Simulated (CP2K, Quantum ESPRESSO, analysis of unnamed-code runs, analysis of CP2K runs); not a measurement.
# CdS (F-43m):S_Cd, a ladder of methods on one cell (CP2K), part 2 of 2

We place the charge-transition levels of S_Cd in CdS (F-43m) with atom-centred orbitals, then repeat the energies at other levels of method to see what holds. Model: a cell of 64 host atoms with 1 Cd taken out and 1 S put in.

CP2K 2026.2; CP2K Gaussian and plane waves DFT, PBEsol, SR-DZVP basis, GTH potentials; charged supercells in a uniform background, point-charge correction with alignment at far sites; the defect is named by its starting site, which the atom put in leaves on relaxing, at some charges or all; energies and band edges count from a defect-free reference that was run again at each level.

So far. Step 2 (Band edges): The gap at this level is 0.88 eV.

### Step 3. Relaxing each charge state (continued)

Level of this step: CP2K Gaussian and plane waves DFT, PBEsol, SR-DZVP basis, GTH potentials; relaxation of all atoms of a defect supercell (CP2K).

The steps of the relaxation:

```csv
step,energy less that of the first step (eV)
0,0.0000
1,-0.1086
2,-0.4829
3,-0.7685
4,-1.1225
5,-1.2003
6,-1.2501
7,-1.2624
8,-1.2749
9,-1.2811
10,-1.2863
11,-1.2883
12,-1.2883
```

The atoms that moved most (Å):

```csv
atom,dx,dy,dz,length
S57,0.445,0.438,-0.490,0.794
Cd12,0.072,0.031,0.135,0.156
S16,0.103,0.073,-0.083,0.151
Cd42,-0.130,-0.010,-0.017,0.131
Cd59,-0.071,-0.080,0.030,0.111
Cd27,0.016,-0.109,0.003,0.110
Cd28,-0.008,-0.071,0.077,0.105
Cd50,0.008,0.073,-0.069,0.101
```

Neighbours of S57 at the end:

```csv
atom,distance (Å)
S23,2.311
S61,2.335
S38,2.360
S16,3.238
Cd50,3.577
Cd60,3.580
Cd51,3.587
S54,4.203
S55,4.207
S53,4.214
Cd19,4.221
Cd28,4.225
Cd58,4.231
Cd59,4.232
Cd34,4.240
Cd44,4.241
```

Energies on the run's own zero. States near gap, by row:

```csv
spin,k,band,energy (eV),filled by count
both,0,281,2.576,1
both,0,282,2.946,1
both,0,283,2.946,1
both,0,284,2.991,1
both,0,285,3.22,1
both,0,286,4.037,0
both,0,287,4.838,0
both,0,288,4.922,0
both,0,289,5.869,0
```

The states that were run, at the zone centre alone, on 1 thread of Arm Neoverse V1, shared host:

```csv
charge,moment (μB),outcome,structures computed,largest displacement of a host atom from its site (Å),lowest empty less highest filled level (eV)
0,0,converged,13,0.15,0.82
−1,1,not converged,-,-,-
−2,0,converged,18,0.30,0.83
+1,1,not converged,-,-,-
+2,0,converged,17,0.42,0.58
```

Against the host's sites the lattice moves most at charge +2 (0.42 Å); the smallest move among the states is 0.15 Å.

At charge −2 and 0 the atom put in ends up to 0.82 Å from where it was put, so the defect's name tells the start alone.

### Step 4. Corrections and levels

A charged cell interacts with its images and the background. The point-charge term, screened by the static dielectric constant, takes that out, and the potential far from the defect is aligned with the host's. Chemical potentials: Cd (hcp) and S (S12 rings, Pnnm; not the stable S8 form), run alike.

By state, in eV; the first energy still holds the atoms taken out or put in:

```csv
charge,moment (μB),"energy over the host, electrons at the valence top",point-charge term,potential shift at far sites,its spread,correction
−2,0,979.154,0.618,0.080,0.037,0.458
0,0,977.215,0.000,-,-,0.000
+2,0,976.603,0.618,-0.053,0.039,0.513
```

Potentials at atomic sites for charge −2, some of the atoms; distances and the model charge refer to the site on which the defect was built:

```csv
atom,distance from that site (Å),potential less the host's (eV),point-charge model (eV)
S16,2.437,0.705,0.453
Cd42,4.120,0.170,0.057
Cd58,4.218,-0.229,0.045
S46,4.850,0.004,-0.008
S45,4.904,0.024,-0.012
Cd49,5.870,-0.014,-0.021
S40,6.440,0.023,-0.105
S37,6.471,-0.025,-0.106
Cd3,7.186,-0.040,-0.116
Cd11,7.247,-0.038,-0.118
Cd33,8.269,-0.053,-0.127
```

Over the charge states the far sites scatter by a standard deviation of up to 0.04 eV about the model once its mean shift is taken off, which is the uncertainty of the alignment.

Limit set by the element alone; other compounds of these elements are not counted. Chemical potentials from the elements' reference states: Cd 0.00 eV, S -1.21 eV. Formation energy by charge state (Cd-rich; gap 0.88 eV):

```csv
charge,at valence top (eV),at conduction bottom (eV),correction included (eV)
+2,3.99,5.76,0.51
0,4.09,4.09,0.00
−2,6.49,4.73,0.46
```

```csv
Fermi level (eV),lowest formation energy (eV)
0.00,3.99
0.08,4.09
0.16,4.09
0.24,4.09
0.32,4.09
0.40,4.09
0.48,4.09
0.56,4.09
0.64,4.09
0.72,4.09
0.80,4.09
0.88,4.09
```

Limit set by the element alone; other compounds of these elements are not counted. Chemical potentials from the elements' reference states: S 0.00 eV, Cd -1.21 eV. Formation energy by charge state (S-rich; gap 0.88 eV):

```csv
charge,at valence top (eV),at conduction bottom (eV),correction included (eV)
+2,1.57,3.33,0.51
0,1.67,1.67,0.00
−2,4.06,2.30,0.46
```

(Fermi level (eV), lowest formation energy (eV)): (0.00, 1.57), (0.08, 1.67), (0.16, 1.67), (0.24, 1.67), (0.32, 1.67), (0.40, 1.67), (0.48, 1.67), (0.56, 1.67), (0.64, 1.67), (0.72, 1.67), (0.80, 1.67), (0.88, 1.67)

So at this level: (+2/0) at 0.05 eV (0.31 without the correction) and (0/−2) at 1.20 eV (0.97 without the correction), in a gap of 0.88 eV. (0/−2) lies outside the gap, so the charge beyond is not the lowest at any Fermi level in the gap, within the error of the correction. Charge −1 and +1 was not obtained, so a level that spans it is only the mean of those that it hides. At the zone centre alone a defect band is sampled at one point, which in cells of this size can move these levels by tenths of an eV or more.

### Step 5. CP2K, HSE06, UZH-DZVP, ADMM, Γ

PBEsol makes the gap too small and spreads bound carriers. HSE06 mixes in exact exchange, which the auxiliary density matrix method (ADMM) makes affordable here, with the basis and potentials made for hybrids (UZH-DZVP); a short PBE run supplies the starting orbitals and screens the integrals. The structures are kept, so only the electrons respond.

The input, defect.inp:

```
&GLOBAL
  PROJECT defect
  RUN_TYPE ENERGY
  PRINT_LEVEL LOW
&END GLOBAL
&FORCE_EVAL
  METHOD QS
  &DFT
    BASIS_SET_FILE_NAME BASIS_MOLOPT_UZH
    BASIS_SET_FILE_NAME BASIS_ADMM_UZH
    POTENTIAL_FILE_NAME POTENTIAL_UZH
    CHARGE 2
    &AUXILIARY_DENSITY_MATRIX_METHOD
      ADMM_TYPE ADMM2
      EXCH_CORRECTION_FUNC PBEX
    &END AUXILIARY_DENSITY_MATRIX_METHOD
    WFN_RESTART_FILE_NAME start-RESTART.wfn
    &MGRID
      CUTOFF 500
      REL_CUTOFF 45
      NGRIDS 5
    &END MGRID
    &QS
      METHOD GPW
      MIN_PAIR_LIST_RADIUS -1
      EPS_DEFAULT 1.0E-10
    &END QS
    &SCF
      SCF_GUESS RESTART
      EPS_SCF 1.0E-6
      MAX_SCF 16
      &OT ON
        MINIMIZER DIIS
        PRECONDITIONER FULL_SINGLE_INVERSE
        ENERGY_GAP 0.001
      &END OT
      &OUTER_SCF ON
        EPS_SCF 1.0E-6
        MAX_SCF 12
      &END OUTER_SCF
    &END SCF
    &XC
      &XC_FUNCTIONAL
        &HYB_GGA_XC_HSE06
        &END HYB_GGA_XC_HSE06
      &END XC_FUNCTIONAL
      &HF
        FRACTION 0.25
        &SCREENING
          EPS_SCHWARZ 1.0E-6
          SCREEN_ON_INITIAL_P T
        &END SCREENING
        &MEMORY
          MAX_MEMORY 1265
        &END MEMORY
        &INTERACTION_POTENTIAL
          POTENTIAL_TYPE SHORTRANGE
          OMEGA 0.11
        &END INTERACTION_POTENTIAL
      &END HF
    &END XC
    &PRINT
      &MULLIKEN ON
        &EACH
          QS_SCF 0
          GEO_OPT 0
          CELL_OPT 0
          MD 0
        &END EACH
        ADD_LAST NUMERIC
      &END MULLIKEN
      &MO_CUBES ON
        NHOMO 8
        NLUMO 5
        WRITE_CUBE F
        &EACH
          QS_SCF 0
          GEO_OPT 0
          CELL_OPT 0
          MD 0
        &END EACH
        ADD_LAST NUMERIC
      &END MO_CUBES
      &E_DENSITY_CUBE ON
        STRIDE 2 2 2
        &EACH
          QS_SCF 0
          GEO_OPT 0
          CELL_OPT 0
          MD 0
        &END EACH
        ADD_LAST NUMERIC
      &END E_DENSITY_CUBE
      &V_HARTREE_CUBE ON
        STRIDE 2 2 2
        &EACH
          QS_SCF 0
          GEO_OPT 0
          CELL_OPT 0
          MD 0
        &END EACH
        ADD_LAST NUMERIC
      &END V_HARTREE_CUBE
    &END PRINT
  &END DFT
  &SUBSYS
    &CELL
      A 11.7718140000 0.0000000000 0.0000000000
      B 0.0000000000 11.7718140000 0.0000000000
      C 0.0000000000 0.0000000000 11.7718140000
      PERIODIC XYZ
    &END CELL
    &COORD
      Cd  -0.0023970000 0.0026920000 0.0009440000
      Cd  -0.0109050000 2.9325170000 2.9463860000
[... 13 atom lines left out ...]
      S   4.3924460000 4.4364250000 7.3772100000
[... 6 atom lines left out ...]
      S   4.7244110000 7.2191520000 4.6620320000
[... 14 atom lines left out ...]
      S   7.3503660000 4.5077230000 4.4191840000
[... 5 atom lines left out ...]
      Cd  8.8091290000 2.9653850000 5.9067540000
[... 12 atom lines left out ...]
      S   5.9239520000 6.0347310000 5.8750070000
[... 3 atom lines left out ...]
      S   7.1727960000 7.2432400000 7.1096870000
[... 2 atom lines left out ...]
      S   10.2627880000 10.2694420000 7.3577570000
    &END COORD
    &KIND Cd
      BASIS_SET DZVP-MOLOPT-PBE0-GTH-q12
      POTENTIAL GTH-PBE0-q12
      BASIS_SET AUX_FIT admm-dz-q12
    &END KIND
    &KIND S
      BASIS_SET DZVP-MOLOPT-PBE0-GTH-q6
      POTENTIAL GTH-PBE0-q6
      BASIS_SET AUX_FIT admm-dz-q6
    &END KIND
    &PRINT
      &ATOMIC_COORDINATES ON
      &END ATOMIC_COORDINATES
      &CELL ON
      &END CELL
    &END PRINT
  &END SUBSYS
  &PRINT
    &FORCES ON
    &END FORCES
  &END PRINT
&END FORCE_EVAL
```

The input, start.inp:

```
&GLOBAL
  PROJECT start
  RUN_TYPE ENERGY
  PRINT_LEVEL LOW
&END GLOBAL
&FORCE_EVAL
  METHOD QS
  &DFT
    BASIS_SET_FILE_NAME BASIS_MOLOPT_UZH
    BASIS_SET_FILE_NAME BASIS_ADMM_UZH
    POTENTIAL_FILE_NAME POTENTIAL_UZH
    CHARGE 2
    &MGRID
      CUTOFF 500
      REL_CUTOFF 45
      NGRIDS 5
    &END MGRID
    &QS
      METHOD GPW
      EPS_DEFAULT 1.0E-10
    &END QS
    &SCF
      SCF_GUESS ATOMIC
      EPS_SCF 1.0E-4
      MAX_SCF 16
      &OT ON
        MINIMIZER DIIS
        PRECONDITIONER FULL_ALL
        ENERGY_GAP 0.001
      &END OT
      &OUTER_SCF ON
        EPS_SCF 1.0E-4
        MAX_SCF 12
      &END OUTER_SCF
    &END SCF
    &XC
      &XC_FUNCTIONAL PBE
      &END XC_FUNCTIONAL
    &END XC
    &PRINT
      &MULLIKEN ON
        &EACH
          QS_SCF 0
          GEO_OPT 0
          CELL_OPT 0
          MD 0
        &END EACH
        ADD_LAST NUMERIC
      &END MULLIKEN
      &MO_CUBES ON
        NHOMO 8
        NLUMO 5
        WRITE_CUBE F
        &EACH
          QS_SCF 0
          GEO_OPT 0
          CELL_OPT 0
          MD 0
        &END EACH
        ADD_LAST NUMERIC
      &END MO_CUBES
    &END PRINT
  &END DFT
  &SUBSYS
    &CELL
      A 11.7718140000 0.0000000000 0.0000000000
      B 0.0000000000 11.7718140000 0.0000000000
      C 0.0000000000 0.0000000000 11.7718140000
      PERIODIC XYZ
    &END CELL
    &COORD
      Cd  -0.0023970000 0.0026920000 0.0009440000
      Cd  -0.0109050000 2.9325170000 2.9463860000
[... 13 atom lines left out ...]
      S   4.3924460000 4.4364250000 7.3772100000
[... 6 atom lines left out ...]
      S   4.7244110000 7.2191520000 4.6620320000
[... 14 atom lines left out ...]
      S   7.3503660000 4.5077230000 4.4191840000
[... 5 atom lines left out ...]
      Cd  8.8091290000 2.9653850000 5.9067540000
[... 12 atom lines left out ...]
      S   5.9239520000 6.0347310000 5.8750070000
[... 3 atom lines left out ...]
      S   7.1727960000 7.2432400000 7.1096870000
[... 2 atom lines left out ...]
      S   10.2627880000 10.2694420000 7.3577570000
    &END COORD
    &KIND Cd
      BASIS_SET DZVP-MOLOPT-PBE0-GTH-q12
      POTENTIAL GTH-PBE0-q12
    &END KIND
    &KIND S
      BASIS_SET DZVP-MOLOPT-PBE0-GTH-q6
      POTENTIAL GTH-PBE0-q6
    &END KIND
    &PRINT
      &ATOMIC_COORDINATES ON
      &END ATOMIC_COORDINATES
      &CELL ON
      &END CELL
    &END PRINT
  &END SUBSYS
  &PRINT
    &FORCES ON
    &END FORCES
  &END PRINT
&END FORCE_EVAL
```

The run is started by

```console
$ OMP_NUM_THREADS=1 cp2k.psmp -i start.inp -o start.out
$ OMP_NUM_THREADS=1 cp2k.psmp -i defect.inp -o defect.out
```

Numbers of over 12 decimals in the logs are rounded to 6 here.

The log of the run:

```text
CP2K| version string:                                       CP2K version 2026.2
 CP2K| Input file name                                                defect.inp

[...]
GLOBAL| Basis set file name                                    BASIS_MOLOPT_UZH
 GLOBAL| Potential file name                                       POTENTIAL_UZH
[...]
GLOBAL| Project name                                                     defect
 GLOBAL| Run type                                                         ENERGY
[...]
GLOBAL| Total number of message passing processes                             1
 GLOBAL| Number of threads for this process                                    1
[...]
CELL| Volume [angstrom^3]:                                          1631.286245
 CELL| Vector a [angstrom]:      11.772     0.000     0.000   |a| =    11.771814
 CELL| Vector b [angstrom]:       0.000    11.772     0.000   |b| =    11.771814
 CELL| Vector c [angstrom]:       0.000     0.000    11.772   |c| =    11.771814
 CELL| Angle (b,c), alpha [degree]:                                    90.000000
 CELL| Angle (a,c), beta  [degree]:                                    90.000000
 CELL| Angle (a,b), gamma [degree]:                                    90.000000
 CELL| Numerically orthorhombic:                                             YES
 CELL| Periodicity                                                           XYZ

[...]
TOTAL NUMBERS AND MAXIMUM NUMBERS

  Total number of            - Atomic kinds:                                   2
                             - Atoms:                                         64
                             - Shell sets:                                    64
[...]
Hartree-Fock Exchange energy:                               -46.531456

  Total energy:                                             -1788.508572

  outer SCF iter =    1 RMS gradient =   0.64E-06 energy =      -1788.5085723337
  outer SCF loop converged in   1 iterations or   16 steps

 The electron density is written in Cube    file format to the file:

 defect-ELECTRON_DENSITY-1_0.cube

 !-----------------------------------------------------------------------------!
                     Mulliken Population Analysis

 #  Atom  Element  Kind  Atomic population                           Net charge
       1     Cd       1         11.369660                              0.630340
       2     Cd       1         11.373818                              0.626182
       3     Cd       1         11.362496                              0.637504
[...]
63     S        2          6.579798                             -0.579798
      64     S        2          6.578392                             -0.578392
 # Total charge                            568.000000                  2.000000

 !-----------------------------------------------------------------------------!

  Eigenvalues of the occupied subspace spin            1
 ---------------------------------------------
      -0.57121391     -0.44652643     -0.41180969     -0.40721807
      -0.40079933     -0.40042339     -0.39988614     -0.39847761
      -0.39818113     -0.39694607     -0.39664481     -0.39552772
[...]
0.07184869      0.07972485      0.07984029      0.08018401
 Fermi Energy [eV] :    2.181918

  Using OT eigensolver for additional unoccupied orbitals spin            1
  Lowest Eigenvalues of the unoccupied subspace spin            1
 -----------------------------------------------------
 OT| Eigensolver reached convergence in 71 iterations
       0.12253668      0.15741078      0.17099474      0.18757428
       0.23091974

 HOMO - LUMO gap [eV] :    1.152475

 ENERGY| Total FORCE_EVAL ( QS ) energy [hartree]          -1788.508572
```

By state, in eV; the first energy still holds the atoms taken out or put in:

```csv
charge,moment (μB),"energy over the host, electrons at the valence top",point-charge term,potential shift at far sites,its spread,correction
−2,0,1001.927,0.618,0.075,0.043,0.467
0,0,998.059,0.000,-,-,0.000
+2,0,996.623,0.618,-0.040,0.043,0.538
```

Against the first level the gap goes from 0.88 to 2.03 eV, and the level that moves most, (0/−2), from 1.20 to 2.17 eV; counted from the conduction bottom it moves by 0.18 eV, so it follows the conduction band more closely, by this count alone (no common zero is set between the two levels of method).

### Step 6. Side by side

Gap and levels in eV, each above its own valence top:

```csv
level of method,gap,(+2/0),(0/−2),runs
"CP2K, PBEsol, SR-DZVP, Γ",0.88,0.05,1.20,relaxations
"CP2K, HSE06, UZH-DZVP, ADMM, Γ",2.03,0.45,2.17,single points
```

Values below zero or above the gap of their row lie outside the gap.

### Step 7. Results

| Property | Result |
| --- | --- |
| gap of the host (CP2K, PBEsol) | 0.88 eV |
| gap with HSE06 | 2.03 eV |
| level (plus 2/0), CP2K, PBEsol, SR-DZVP, Γ | 0.05 eV above the valence top |
| level (plus 2/0), CP2K, HSE06, UZH-DZVP, ADMM, Γ | 0.45 eV above the valence top |
| level (0/minus 2), CP2K, HSE06, UZH-DZVP, ADMM, Γ | 2.17 eV above the valence top, near a band edge before or after the correction |

What this shows: At the level trusted most (CP2K, HSE06, UZH-DZVP, ADMM, Γ) the charge changes at 0.45 eV (+2/0) above the valence top, in a gap of 2.03 eV. Charge −1 and +1 was not obtained at that level, so a level that spans it is only the mean of the two that it hides, and no sign that this charge is unstable. HSE06, with its own basis and potentials, opens the gap by 1.15 eV, and the levels move by 0.40 to 0.97 eV against the valence top; a relaxation under the hybrid, not done here, would move them further. (0/−2) reaches a band edge before or after the correction; the carrier may then sit in a band, where the point-charge correction doesn't apply and the value depends on how these k-points fill the band, which is not corrected here. CP2K warns that the screened exchange reaches further than half the cell and that total energies may suffer; neither this nor the small auxiliary basis was tested against a larger cell or plane waves, so the hybrid's gap and levels are rough. Not obtained: charge −1 with moment 1 μB (not converged) and charge +1 with moment 1 μB (not converged). Only the charges −2, 0 and +2 were placed; others may be stable too. Keep in mind: sampling at the zone centre alone can move energies of charged and open-shell states by tenths of an eV or more in cells of this size; spin–orbit coupling, which can matter with heavy atoms, is left out.

[Logs are printed without paths, hosts, clocks, repeated set-up lines and the standing remarks that a program may print on its own settings, such as how far it seeks lower states.]

[Hosts, paths, dates, database ids (printed as entryN), source tags and the programs' standing remarks are cut or masked in the printed files.]

[For some hosts the program warned that the k-mesh of the response run may be too coarse for force constants and the static dielectric constant; such warnings are not shown here.]

[Charge tables in the logs are Mulliken or Hirshfeld populations, whose sizes and signs can differ; where basis functions stand at a vacancy, SIESTA counts their charge against the missing atom's valence.]

[In relaxation paths of CP2K, step 0 can be the structure after the first move, since the trajectory file begins there, and the last row can be the final structure solved once more.]

[This study's Quantum ESPRESSO runs used version 7.5.]
